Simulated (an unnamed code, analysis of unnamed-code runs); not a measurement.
# V_H (+1) in a 64-atom cell of AlH3 (R-3c), part 2 of 2

Wanted: the geometry of V_H at charge +1 in AlH3 (R-3c), and the states that it brings. We take a cell of 64 host atoms with 1 H taken out.

unnamed code; plane-wave PAW DFT, r2SCAN; relaxation and single points of a defect supercell at fixed charge in a uniform background.

So far: The starting structure; Relaxation, r2SCAN.

## (3) Single point on the relaxed structure

Level of this step: plane-wave PAW DFT, r2SCAN; single point of a charged defect supercell on the structure relaxed with r2SCAN (unnamed code).

The relaxed structure is kept and the sampling changed to a 2×2×2 shifted mesh. This run also reports how far each state near the gap is spread.

The sampling is now a 2×2×2 shifted mesh.

File qp1.point/input.yaml:

```yaml
crystal:
  checkpoint: "../qp1.relax_smeared.run"
  host: checkpoint
total_charge: 1
basis:
  ecutwfc: 500
  xc_grid: 2
hamiltonian:
  xc: r2scan
kpoints:
  mp_grid: { grid: [2, 2, 2], shift: [0.5, 0.5, 0.5] }
scf:
  occupations: { method: fermi_dirac, width: 0.01 }
  max_iter: 60
output:
  forces: true
  eigenvalues: true
  charged_corrections:
    epsilon: [4.62, 4.62, 4.82]
    static_epsilon: [11.29, 11.29, 13.67]
    defect_position: [0.375, 0.561336, 0.688664]
  eigenstates: { localisation: true }
  populations: true
  band_densities: [{ bands: [v1, v1] }, { bands: [c1, c1] }]
  write_density: true
  write_potential: true
  volumetric_format: npy
checkpoint:
  read: "../qp1.relax_smeared.run"
  write: "../qp1.point.run"
  compress: false
  write_wavefunctions: false
  write_every: 100000
```

Started as:

```console
dft run input.yaml --threads 4 --pin off --max-ram 7536MiB --backend cpu --events-out ev --progress --plain --runs-dir out
```

Numbers of over 12 decimals in the logs are rounded to 6 here.

Log:

```text
[...]
crystal.checkpoint: the structure is that of <dir>, a `relax` run, at its step 6: its result, under r2scan at a charge of 1 e; 63 atoms read, 0 with a starting moment; crystal.structure_sha256 for this input is
[...]
Crystal: 63 atoms, lattice volume = 533.723 Å³
Basis set: ecut = 500 eV, 13541 PW (Γ), exchange–correlation on 144×144×144 points (8 copies of the dense FFT grid, shifted against one another)
Bands: 110, of which v1, the nominal top of the filled ones, is band 47 counted from 1 (46 counted from 0)
Symmetry: 1 space group operations
[...]
k-points: 4 of 8 (time reversal used)
[...]
SCF iter   5: F=-9402.775772 eV  HF=-9402.775772 eV  |F-HF|=3.41e-8  |Δ(HF+E_count)|=   9.44e-7  Δρ=2.39e-6  dr2=3.26e-8  dr2_τ=8.19e-10  ethr=1.06e-10  ⟨swp⟩=14.0  Hψ=3141  notcnv=0
SCF 1 converged in 5 iterations: F = -9402.775772 eV  dr2 = 3.26e-8
[...]
SCF converged after 5 iterations
Free energy (F): -9402.775772 eV
[...]
Internal energy: -9402.775772 eV  (E = F + TS)
E sigma→0 (E₀):  -9402.775772 eV
Fermi energy:    2.681165 eV
[...]
--- Forces (eV/Å), atoms counted from 1 ---
  atom   1  Al    -0.01054151     0.01825638    -0.02562031
  atom   2  Al     0.00728619    -0.00503079    -0.00960746
  [... 10 atoms left out ...]
  atom  13  H     -0.05297040     0.00994619     0.00797737
  [... 9 atoms left out ...]
  atom  23  H      0.01129747     0.05311827     0.03697087
  [... 1 atom left out ...]
  atom  25  Al     0.05442414    -0.02110634    -0.07799814
  [... 1 atom left out ...]
  atom  27  H     -0.01895235    -0.03594633    -0.00184389
  atom  28  H     -0.05074054     0.01658826    -0.03740788
  [... 1 atom left out ...]
  atom  30  H      0.01818459     0.05051127    -0.00676883
  atom  31  H      0.06929155     0.00038863     0.00921559
  [... 10 atoms left out ...]
  atom  42  H     -0.03411941    -0.05874860    -0.00989245
  [... 12 atoms left out ...]
  atom  55  H      0.04039344    -0.00188670     0.00118014
  [... 1 atom left out ...]
  atom  57  Al    -0.00790729    -0.05775698     0.07822808
  [... 6 atoms left out ...]
  max |Σ_I F_I| component: 1.86e-4 eV/Å
[...]
F Makov-Payne    = n/a  (the rows are of the electrons' constant alone; dft place-levels tells what screens the charge)
[...]
--- Band table (eV) ---
[...]
[... further k-points left out ...]
--- Löwdin populations: 63 sites ---
  site symbol       q [e]
     0     Al      2.1660
     1     Al      2.1785
  [... 10 atoms left out ...]
    12      H      1.2480
  [... 9 atoms left out ...]
    22      H      1.2355
  [... 1 atom left out ...]
    24     Al      2.1203
  [... 1 atom left out ...]
    26      H      1.2331
    27      H      1.2356
  [... 1 atom left out ...]
    29      H      1.2480
    30      H      1.2513
  [... 10 atoms left out ...]
    41      H      1.2514
  [... 12 atoms left out ...]
    54      H      1.2332
  [... 1 atom left out ...]
    56     Al      2.1203
  [... 6 atoms left out ...]
  spilling = 0.009296 (of n_electrons = 94.000000)
--- Band densities, each state counted as filled ---
  window                                       electrons  max residual (eV)  cut levels
  bands: [v1, v1]                               2.000000             2.3e-9           0
  bands: [c1, c1]                               2.000000             4.4e-4           0
```

The job ended after 20 s (4 threads of Arm Neoverse V2, shared host; peak memory 1.8 GiB).

Under r2SCAN at a 2×2×2 shifted mesh the largest force component on this structure is 0.08 eV/Å.

From eigenstates.tsv, first k-point; energies on the run's zero. The participation number counts the atoms that a state is spread over, of 63; bands count from 0.

| spin | band | energy (eV) | occupation | participation | largest share on | share |
| --- | --- | --- | --- | --- | --- | --- |
| both | 41 | 0.238 | 2.00 | 36.7 | H35 | 0.06 |
| both | 42 | 0.265 | 2.00 | 41.5 | H54 | 0.04 |
| both | 43 | 0.677 | 2.00 | 35.1 | H31 | 0.05 |
| both | 44 | 0.761 | 2.00 | 22.7 | H59 | 0.09 |
| both | 45 | 0.797 | 2.00 | 32.8 | H53 | 0.05 |
| both | 46 | 0.826 | 2.00 | 38.2 | H5 | 0.03 |
| both | 47 | 4.454 | 0.00 | 48.3 | Al25 | 0.04 |
| both | 48 | 4.993 | 0.00 | 33.2 | Al25 | 0.08 |
| both | 49 | 5.422 | 0.00 | 55.6 | Al9 | 0.03 |
| both | 50 | 5.489 | 0.00 | 59.0 | Al57 | 0.02 |
| both | 51 | 5.559 | 0.00 | 55.8 | Al25 | 0.03 |

Under r2SCAN at the first k-point of a 2×2×2 shifted mesh, the highest filled state is spread over 38 of 63 atoms, and the lowest empty one, 3.63 eV above it, is spread over 48 of 63 atoms.

Löwdin populations of the atoms near the centre, and their excess over far atoms of the same element, which can also hold differences between inequivalent host sites (the log counts sites from 0):

| atom | distance from the centre (Å) | electrons | excess |
| --- | --- | --- | --- |
| Al25 | 2.03 | 2.120 | -0.049 |
| Al57 | 2.03 | 2.120 | -0.050 |
| H30 | 2.30 | 1.248 | 0.002 |
| H13 | 2.31 | 1.248 | 0.002 |
| H27 | 2.34 | 1.233 | -0.013 |
| H55 | 2.34 | 1.233 | -0.013 |
| H28 | 2.38 | 1.236 | -0.011 |
| H23 | 2.38 | 1.235 | -0.011 |

Smooth density of the highest filled band in the ac plane at fractional y = 0.561, through the centre, with atoms of H within 0.45 Å of it.

Ten steps, logarithmic in the rise over the least value, from '0' (0.00 × 1e-2 Å⁻³) to '9' (4.77 × 1e-2 Å⁻³), each cell a mean:
```
33311246776423332234688642
24431135776532443213577652
23432013566432333201355542
23432101244322332211233321
34432100012113443222344311
24443100000012344323566532
23443210000001334323478853
22333210000001223322368974
32222221000000122222246775
21122232210000112233334554
21122344431001111234554333
23222356664212211235676521
34432346776413331124677641
24442235777522443113567652
23442113566531344211345542
23332012344321133221233321
23332124543210012222444311
23433235775310011123566532
23333236898531011112478853
22232235799742111111368974
32222223578753111111136775
21112222346653111233323554
20112344433432111234554333
21112356654211111235676521
```
Columns run along a (9.4 Å), rows up along c (9.4 Å). Atoms in or near the plane, at fractional coordinates: H at (0.37, 0.19), H at (0.32, 0.44), H at (0.31, 0.93), H at (0.88, 0.19), H at (0.87, 0.69), H at (0.81, 0.94).

Smooth density of the lowest empty band in the ac plane at fractional y = 0.561, through the centre, with atoms of H within 0.45 Å of it.

Values in Å⁻³, 13 rows by 16 columns, each cell a mean:
```
0.011 0.009 0.002 0.001 0.002 0.009 0.016 0.011 0.006 0.003 0.001 0.001 0.002 0.001 0.004 0.008
0.007 0.006 0.002 0.006 0.010 0.007 0.003 0.005 0.005 0.004 0.001 0.001 0.002 0.002 0.001 0.003
0.001 0.002 0.003 0.010 0.024 0.029 0.018 0.006 0.002 0.001 0.001 0.000 0.002 0.003 0.002 0.001
0.000 0.001 0.002 0.009 0.025 0.043 0.041 0.022 0.007 0.001 0.000 0.000 0.001 0.006 0.006 0.001
0.001 0.000 0.001 0.003 0.016 0.042 0.059 0.044 0.017 0.004 0.001 0.000 0.001 0.004 0.007 0.002
0.002 0.001 0.000 0.000 0.004 0.026 0.066 0.074 0.037 0.008 0.001 0.000 0.001 0.005 0.006 0.004
0.005 0.003 0.001 0.002 0.003 0.006 0.026 0.044 0.035 0.011 0.001 0.001 0.001 0.004 0.008 0.006
0.007 0.005 0.001 0.002 0.007 0.009 0.005 0.006 0.007 0.005 0.002 0.004 0.003 0.001 0.003 0.007
0.004 0.004 0.001 0.001 0.006 0.010 0.007 0.003 0.002 0.003 0.002 0.005 0.007 0.005 0.001 0.001
0.000 0.001 0.001 0.000 0.002 0.005 0.005 0.003 0.001 0.001 0.001 0.002 0.004 0.006 0.003 0.000
0.000 0.000 0.000 0.001 0.001 0.002 0.003 0.001 0.001 0.000 0.000 0.000 0.001 0.003 0.005 0.001
0.005 0.001 0.001 0.002 0.005 0.008 0.009 0.005 0.002 0.000 0.000 0.000 0.001 0.004 0.009 0.010
0.014 0.006 0.001 0.002 0.007 0.016 0.018 0.009 0.005 0.001 0.000 0.001 0.001 0.003 0.009 0.012
```
Columns run along a (9.4 Å), rows up along c (9.4 Å). Atoms in or near the plane, at fractional coordinates: H at (0.37, 0.19), H at (0.32, 0.44), H at (0.31, 0.93), H at (0.88, 0.19), H at (0.87, 0.69), H at (0.81, 0.94).

Valence density in the ac plane at fractional y = 0.561, through the centre, with atoms of H within 0.45 Å of it. It is the smooth field of the valence electrons, not physical close to the nuclei.

Values in e/Å³, 13 rows by 16 columns, each cell a mean:
```
0.1 0.2 0.1 0.1 0.2 0.5 0.4 0.1 0.1 0.2 0.1 0.1 0.2 0.5 0.4 0.1
0.2 0.2 0.1 0.1 0.1 0.2 0.2 0.2 0.2 0.2 0.2 0.1 0.1 0.2 0.2 0.2
0.1 0.1 0.1 0.0 0.0 0.0 0.1 0.1 0.1 0.1 0.1 0.1 0.1 0.2 0.1 0.1
0.1 0.1 0.1 0.0 0.0 0.0 0.0 0.0 0.0 0.1 0.1 0.1 0.2 0.8 0.8 0.1
0.1 0.0 0.0 0.0 0.0 0.0 0.0 0.0 0.0 0.0 0.0 0.0 0.1 0.4 0.9 0.3
0.1 0.1 0.0 0.0 0.1 0.1 0.1 0.1 0.1 0.0 0.0 0.1 0.1 0.2 0.2 0.2
0.1 0.2 0.1 0.1 0.2 0.5 0.3 0.1 0.2 0.2 0.1 0.1 0.2 0.5 0.3 0.1
0.1 0.2 0.2 0.1 0.1 0.4 0.4 0.2 0.1 0.3 0.2 0.1 0.1 0.3 0.3 0.2
0.1 0.2 0.1 0.1 0.1 0.1 0.1 0.1 0.1 0.2 0.1 0.1 0.1 0.1 0.1 0.1
0.1 0.1 0.1 0.1 0.2 0.4 0.3 0.1 0.1 0.1 0.1 0.1 0.2 0.5 0.3 0.1
0.1 0.0 0.0 0.0 0.1 0.8 1.0 0.2 0.1 0.1 0.1 0.0 0.1 0.7 1.1 0.3
0.1 0.0 0.0 0.0 0.1 0.2 0.5 0.3 0.1 0.0 0.0 0.0 0.1 0.2 0.4 0.3
0.1 0.1 0.0 0.1 0.2 0.2 0.2 0.1 0.1 0.1 0.0 0.1 0.2 0.3 0.2 0.1
```
Columns run along a (9.4 Å), rows up along c (9.4 Å). Atoms in or near the plane, at fractional coordinates: H at (0.37, 0.19), H at (0.32, 0.44), H at (0.31, 0.93), H at (0.88, 0.19), H at (0.87, 0.69), H at (0.81, 0.94).

From the caveats of place-levels on the r2SCAN run of this state at a 2×2×2 shifted mesh, each cut to its opening words:

- charge +1: it parts from the run at its places by a charge that spreads by about 1.3 Å along one vector (1.3 Å or more is wide), by its potential at epsilon [4.62, 4.62, [...]
- charge +1: its alignment with the host at atomic sites is doubtful: the cell is too small to show whether the defect's potential has decayed: take a larger one
- charge +1: its alignment with the host at atomic sites is doubtful: the bonds of the host's hydrogens, which are not read, differ in the charged cell from the host's by [...]

## (4) Results

| Item | Value |
| --- | --- |
| charge | +1 |
| total moment | none, the run has no spin polarisation |
| energy gained in the first finished relaxation of this state as set up | 1.65 eV, from the randomly displaced start |
| largest displacement from the ideal sites | 0.32 Å |
| atoms nearest to the centre | Al 2.03, Al 2.03, H 2.30, H 2.31, H 2.34, H 2.34, H 2.38, H 2.38, H 2.40, H 2.40 Å |
| highest filled state at the first k-point | spread over 38 of 63 atoms |
| lowest empty state at the first k-point | 3.63 eV above it, spread over 48 of 63 atoms |

At charge +1 the cell relaxes by 1.65 eV from its start (a figure that depends in part on that start) in its first finished relaxation; after the last one (r2SCAN) atoms stand up to 0.32 Å from the ideal sites; at the first k-point the highest filled state is spread over 38 of 63 atoms and the lowest empty one lies 3.63 eV above it. place-levels (r2SCAN) holds charge +1 at 0 μB, and puts (+1/0) at 2.80 eV above the valence top, with a gap of 3.04 eV. The energy fell by 1.652 eV from the randomly displaced start; against the sites as typed, Al25 ends farthest off, by 0.32 Å, once the mean shift is taken out. Against a neutral run at the same places, place-levels reads the difference in charge as wide (1.34 Å where it is widest against the cell, wide from 1.26 Å); the carrier so read can be that of either run. Limits: the images are only 8.9 Å apart; r2SCAN makes the gap too small and tends to spread out bound carriers.

[Logs are printed without paths, hosts, clocks, repeated set-up lines and the standing remarks that a program may print on its own settings, such as how far it seeks lower states.]

[Hosts, paths, dates, database ids (printed as entryN), source tags and the programs' standing remarks are cut or masked in the printed files.]

[A defect's name tells the site on which it was built; relaxed atoms can leave that site.]

[For some hosts the program warned that the k-mesh of the response run may be too coarse for force constants and the static dielectric constant; such warnings are not shown here.]
